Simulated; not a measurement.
# TiClO: which magnetic order is lowest, part 3 of 3

Aim: find out whether TiClO carries moments, and which collinear order costs least.

Plane-wave spin-polarised DFT; first run at r²SCAN with U = 1.5 eV on Ti d; each input names its own settings.

So far, largest site moment (μB): step 2 (run 1 (ferro ++)) 0.690; step 6 (order 5, typed as antiferro q=(1/2,0,0) +−+−) 0.662; step 7 (order 6, typed as antiferro q=(1/2,1/2,0) +−+−) 0.662; step 8 (run 7 (ferro ++)) 0.690; step 9 (run 8 (antiferro +−)) 0.686.

The database entry behind the starting cell differs from later determinations by our own check (old inner coordinates), so it need not match the best structure at ambient conditions.

In doubt: couplings from runs with rigid moments are approximate, which bears on exchange couplings and what follows from them.

## Step 10: Order 9, typed as antiferro q=(0,1/2,0) +−+−

Level of this step: r²SCAN with U = 1.5 eV on Ti d; plane-wave spin-polarised DFT, collinear, default PAW files, self-consistent single point.

An open shell under U can end in several orbital states, so this order is run again from the occupation matrices of the lowest run so far.

Input file input.yaml:

```yaml
crystal:
  lattice:
    - [3.38, 0.0, 0.0]
    - [0.0, 7.58, 0.0]
    - [0.0, 0.0, 8.03]
  atoms:
    - { symbol: Ti, position: [0.0, 0.25, 0.122], spin: 1.0 }
    - { symbol: Ti, position: [0.0, 0.75, 0.122], spin: -1.0 }
    - { symbol: Ti, position: [0.5, 0.0, 0.878], spin: 1.0 }
    - { symbol: Ti, position: [0.5, 0.5, 0.878], spin: -1.0 }
    - { symbol: Cl, position: [0.5, 0.25, 0.32] }
    - { symbol: Cl, position: [0.5, 0.75, 0.32] }
    - { symbol: Cl, position: [0.0, 0.0, 0.68] }
    - { symbol: Cl, position: [0.0, 0.5, 0.68] }
    - { symbol: O, position: [0.5, 0.25, 0.935] }
    - { symbol: O, position: [0.5, 0.75, 0.935] }
    - { symbol: O, position: [0.0, 0.0, 0.065] }
    - { symbol: O, position: [0.0, 0.5, 0.065] }
magnetization:
  spin_polarized: true
kpoints:
  mp_grid: { grid: [10, 4, 4] }
hamiltonian:
  xc: r2scan
  hubbard:
    occupation_matrices:
      a0_more:
        matrix:
          - [0.8303, -0.0019, 0.0, -0.2896, 0.0001]
          - [-0.0019, 0.1963, 0.0, 0.0007, 0.0]
          - [0.0, 0.0, 0.1317, 0.0, -0.0007]
          - [-0.2896, 0.0007, 0.0, 0.3994, -0.0001]
          - [0.0001, 0.0, -0.0007, -0.0001, 0.1216]
      a0_less:
        matrix:
          - [0.1032, 0.0001, 0.0, 0.0683, 0.0]
          - [0.0001, 0.1973, 0.0, 0.0003, 0.0]
          - [0.0, 0.0, 0.118, 0.0, 0.0004]
          - [0.0683, 0.0003, 0.0, 0.1939, 0.0]
          - [0.0, 0.0, 0.0004, 0.0, 0.107]
      a1_more:
        matrix:
          - [0.8303, -0.0019, 0.0, -0.2896, 0.0001]
          - [-0.0019, 0.1963, 0.0, 0.0007, 0.0]
          - [0.0, 0.0, 0.1317, 0.0, -0.0007]
          - [-0.2896, 0.0007, 0.0, 0.3994, -0.0001]
          - [0.0001, 0.0, -0.0007, -0.0001, 0.1216]
      a1_less:
        matrix:
          - [0.1032, 0.0001, 0.0, 0.0683, 0.0]
          - [0.0001, 0.1973, 0.0, 0.0003, 0.0]
          - [0.0, 0.0, 0.118, 0.0, 0.0004]
          - [0.0683, 0.0003, 0.0, 0.1939, 0.0]
          - [0.0, 0.0, 0.0004, 0.0, 0.107]
    sites:
      - { site: 0, l: d, u_eff: 1.5, starting_ns: [{ spin: up, occupation_matrix: a0_more }, { spin: down, occupation_matrix: a0_less }] }
      - { site: 1, l: d, u_eff: 1.5, starting_ns: [{ spin: up, occupation_matrix: a0_less }, { spin: down, occupation_matrix: a0_more }] }
      - { site: 2, l: d, u_eff: 1.5, starting_ns: [{ spin: up, occupation_matrix: a1_more }, { spin: down, occupation_matrix: a1_less }] }
      - { site: 3, l: d, u_eff: 1.5, starting_ns: [{ spin: up, occupation_matrix: a1_less }, { spin: down, occupation_matrix: a1_more }] }
    projectors: ortho-atomic
scf:
  occupations: { method: fermi_dirac, width: 0.02 }
  lower_state_search: "off"
checkpoint:
  write: ground.run
  compress: false
  write_wavefunctions: false
  write_every: 100000
```

Run with:

```
$ dft run input.yaml --threads 4 --pin off --max-ram 8192MiB --backend cpu --events-out ev --progress --plain --runs-dir out
```

Numbers of over 12 decimals in the logs are rounded to 6 here.

What it wrote:

```text
[...]
Crystal: 12 atoms, lattice volume = 205.732 Å³
Basis set: ecut = 500 eV, 5223 PW (Γ), exchange–correlation on 100×240×240 points (64 copies of the dense FFT grid, shifted against one another)
Bands: 64, of which v1, the nominal top of the filled ones, is band 50 counted from 1 (49 counted from 0)
Symmetry: 2 space group operations
k-points: 84 of 160
[...]
Free energy (F): -16642.936300 eV
[...]
Internal energy: -16642.936300 eV  (E = F + TS)
E sigma→0 (E₀):  -16642.936300 eV
Fermi energy:    7.663226 eV
[...]
--- Specified on-site occupations, and those of the state reported ---
  electrons in the specified blocks: 9.5948 specified, 9.5879 found
[...]
Occupation matrices written to <dir>
[key lines of the parts left out:]
SCF converged after 18 iterations
Magnetization: 0.0000 μB (50.0000 up, 50.0000 down)
```

Run time: 84 s. Hardware: 4 threads of Arm Neoverse V1, shared host; peak memory 2.7 GiB.

The run ends antiferromagnetic, with moments up to 0.688 μB, 0.260 meV an atom above the first run in free energy.

It ends on the same state as the earlier run of this order.

## Step 11: The states side by side

Lowest of the starts tried; no proof of the ground state. Ranking, by row:

| typed order | final state | order kept | energy over the lowest (meV an atom) | energy (meV a magnetic atom) | largest moment (μB) | net moment (μB a cell) | atoms |
| --- | --- | --- | --- | --- | --- | --- | --- |
| antiferro q=(1/2,0,0) +-+- | antiferromagnetic | yes | 0 | 0 | 0.662 | 0 | 12 |
| antiferro q=(1/2,1/2,0) +-+- | antiferromagnetic | yes | 0.178 | 0.533 | 0.662 | 0 | 12 |
| ferro ++ | ferromagnetic | yes | 8.076 | 24.23 | 0.69 | 2 | 6 |
| antiferro +- | antiferromagnetic | yes | 8.207 | 24.62 | 0.686 | 0 | 6 |
| antiferro q=(0,1/2,0) +-+- | antiferromagnetic | yes | 8.336 | 25.01 | 0.688 | 0 | 12 |

## Step 12: Check by the couplings

Couplings from a run on the lowest state (rigid moments), the nearest shells, then any above a tenth of the largest J:

| pair | distance (Å) | mean J (meV) | range within the shell (meV) |
| --- | --- | --- | --- |
| Ti–Ti | 3.21 | -0.00169 | 0 |
| Ti–Ti | 3.38 | -6.16 | 0 |
| Ti–Ti | 3.79 | 0.0292 | 0 |
| Ti–Ti | 5.08 | -0.00512 | 0 |
| Ti–Ti | 5.76 | 0.0307 | 0.0070 |
| Ti–Ti | 6.25 | 0.0178 | 0 |
| Ti–Ti | 6.58 | 0.00406 | 0 |
| Ti–Ti | 6.76 | -0.0147 | 0 |

With E = −Σ J e·e over ordered pairs, summed pair by pair out to 10.50 Å, the orders cost (meV a magnetic atom):

| typed order | self-consistent | from the couplings |
| --- | --- | --- |
| antiferro q=(1/2,0,0) +-+- | 0.0 | 0.0 |
| antiferro q=(1/2,1/2,0) +-+- | 0.5 | 0.2 |
| ferro ++ | 24.2 | 24.5 |
| antiferro +- | 24.6 | 24.9 |
| antiferro q=(0,1/2,0) +-+- | 25.0 | 24.8 |

## Step 13: Summary of results

* lowest state found: antiferromagnetic (typed antiferro q=(1/2,0,0) +−+−)
* largest site moment in that state: 0.662 μB
* net moment a cell in that state: 0 μB
* next state: antiferromagnetic, 0.533 meV a magnetic atom higher

**Reading.** Of the runs that finished, the antiferromagnetic state from the start «antiferro q=(1/2,0,0) +−+−» lies lowest, with moments up to 0.662 μB, 0.53 meV a magnetic atom below the next, another antiferromagnetic state. The two lowest states lie so close that the mesh, the functional or spin–orbit coupling could swap them. The moments on Ti change by no more than 5 % between the orders, so they keep their size. The couplings rank the orders otherwise than the self-consistent runs; why was not tested.

What this leaves open: The k meshes of the cells are not all equivalent, which blurs small differences. Only 5 distinct end states were reached, which is no proof of the ground state: further patterns and wavevectors are not in the ranking. The cell is a database entry; whether it is the phase that this substance takes at low temperature was not checked, so the results belong to this structure alone. The program's own search for lower states was off in the run that this rests on.

[Logs and program files are shortened in this print: banners, set-up blocks, solver, clock and traceback lines can be left out without a mark of their own.]

[Logs are printed without paths, hosts, clocks, repeated set-up lines and the standing remarks that a program may print on its own settings, such as how far it seeks lower states.]

[Hosts, paths, dates, database ids (printed as entryN), source tags and the programs' standing remarks are cut or masked in the printed files.]

[Where a cell is said to come from a database of computed structures, the database is the Materials Project.]
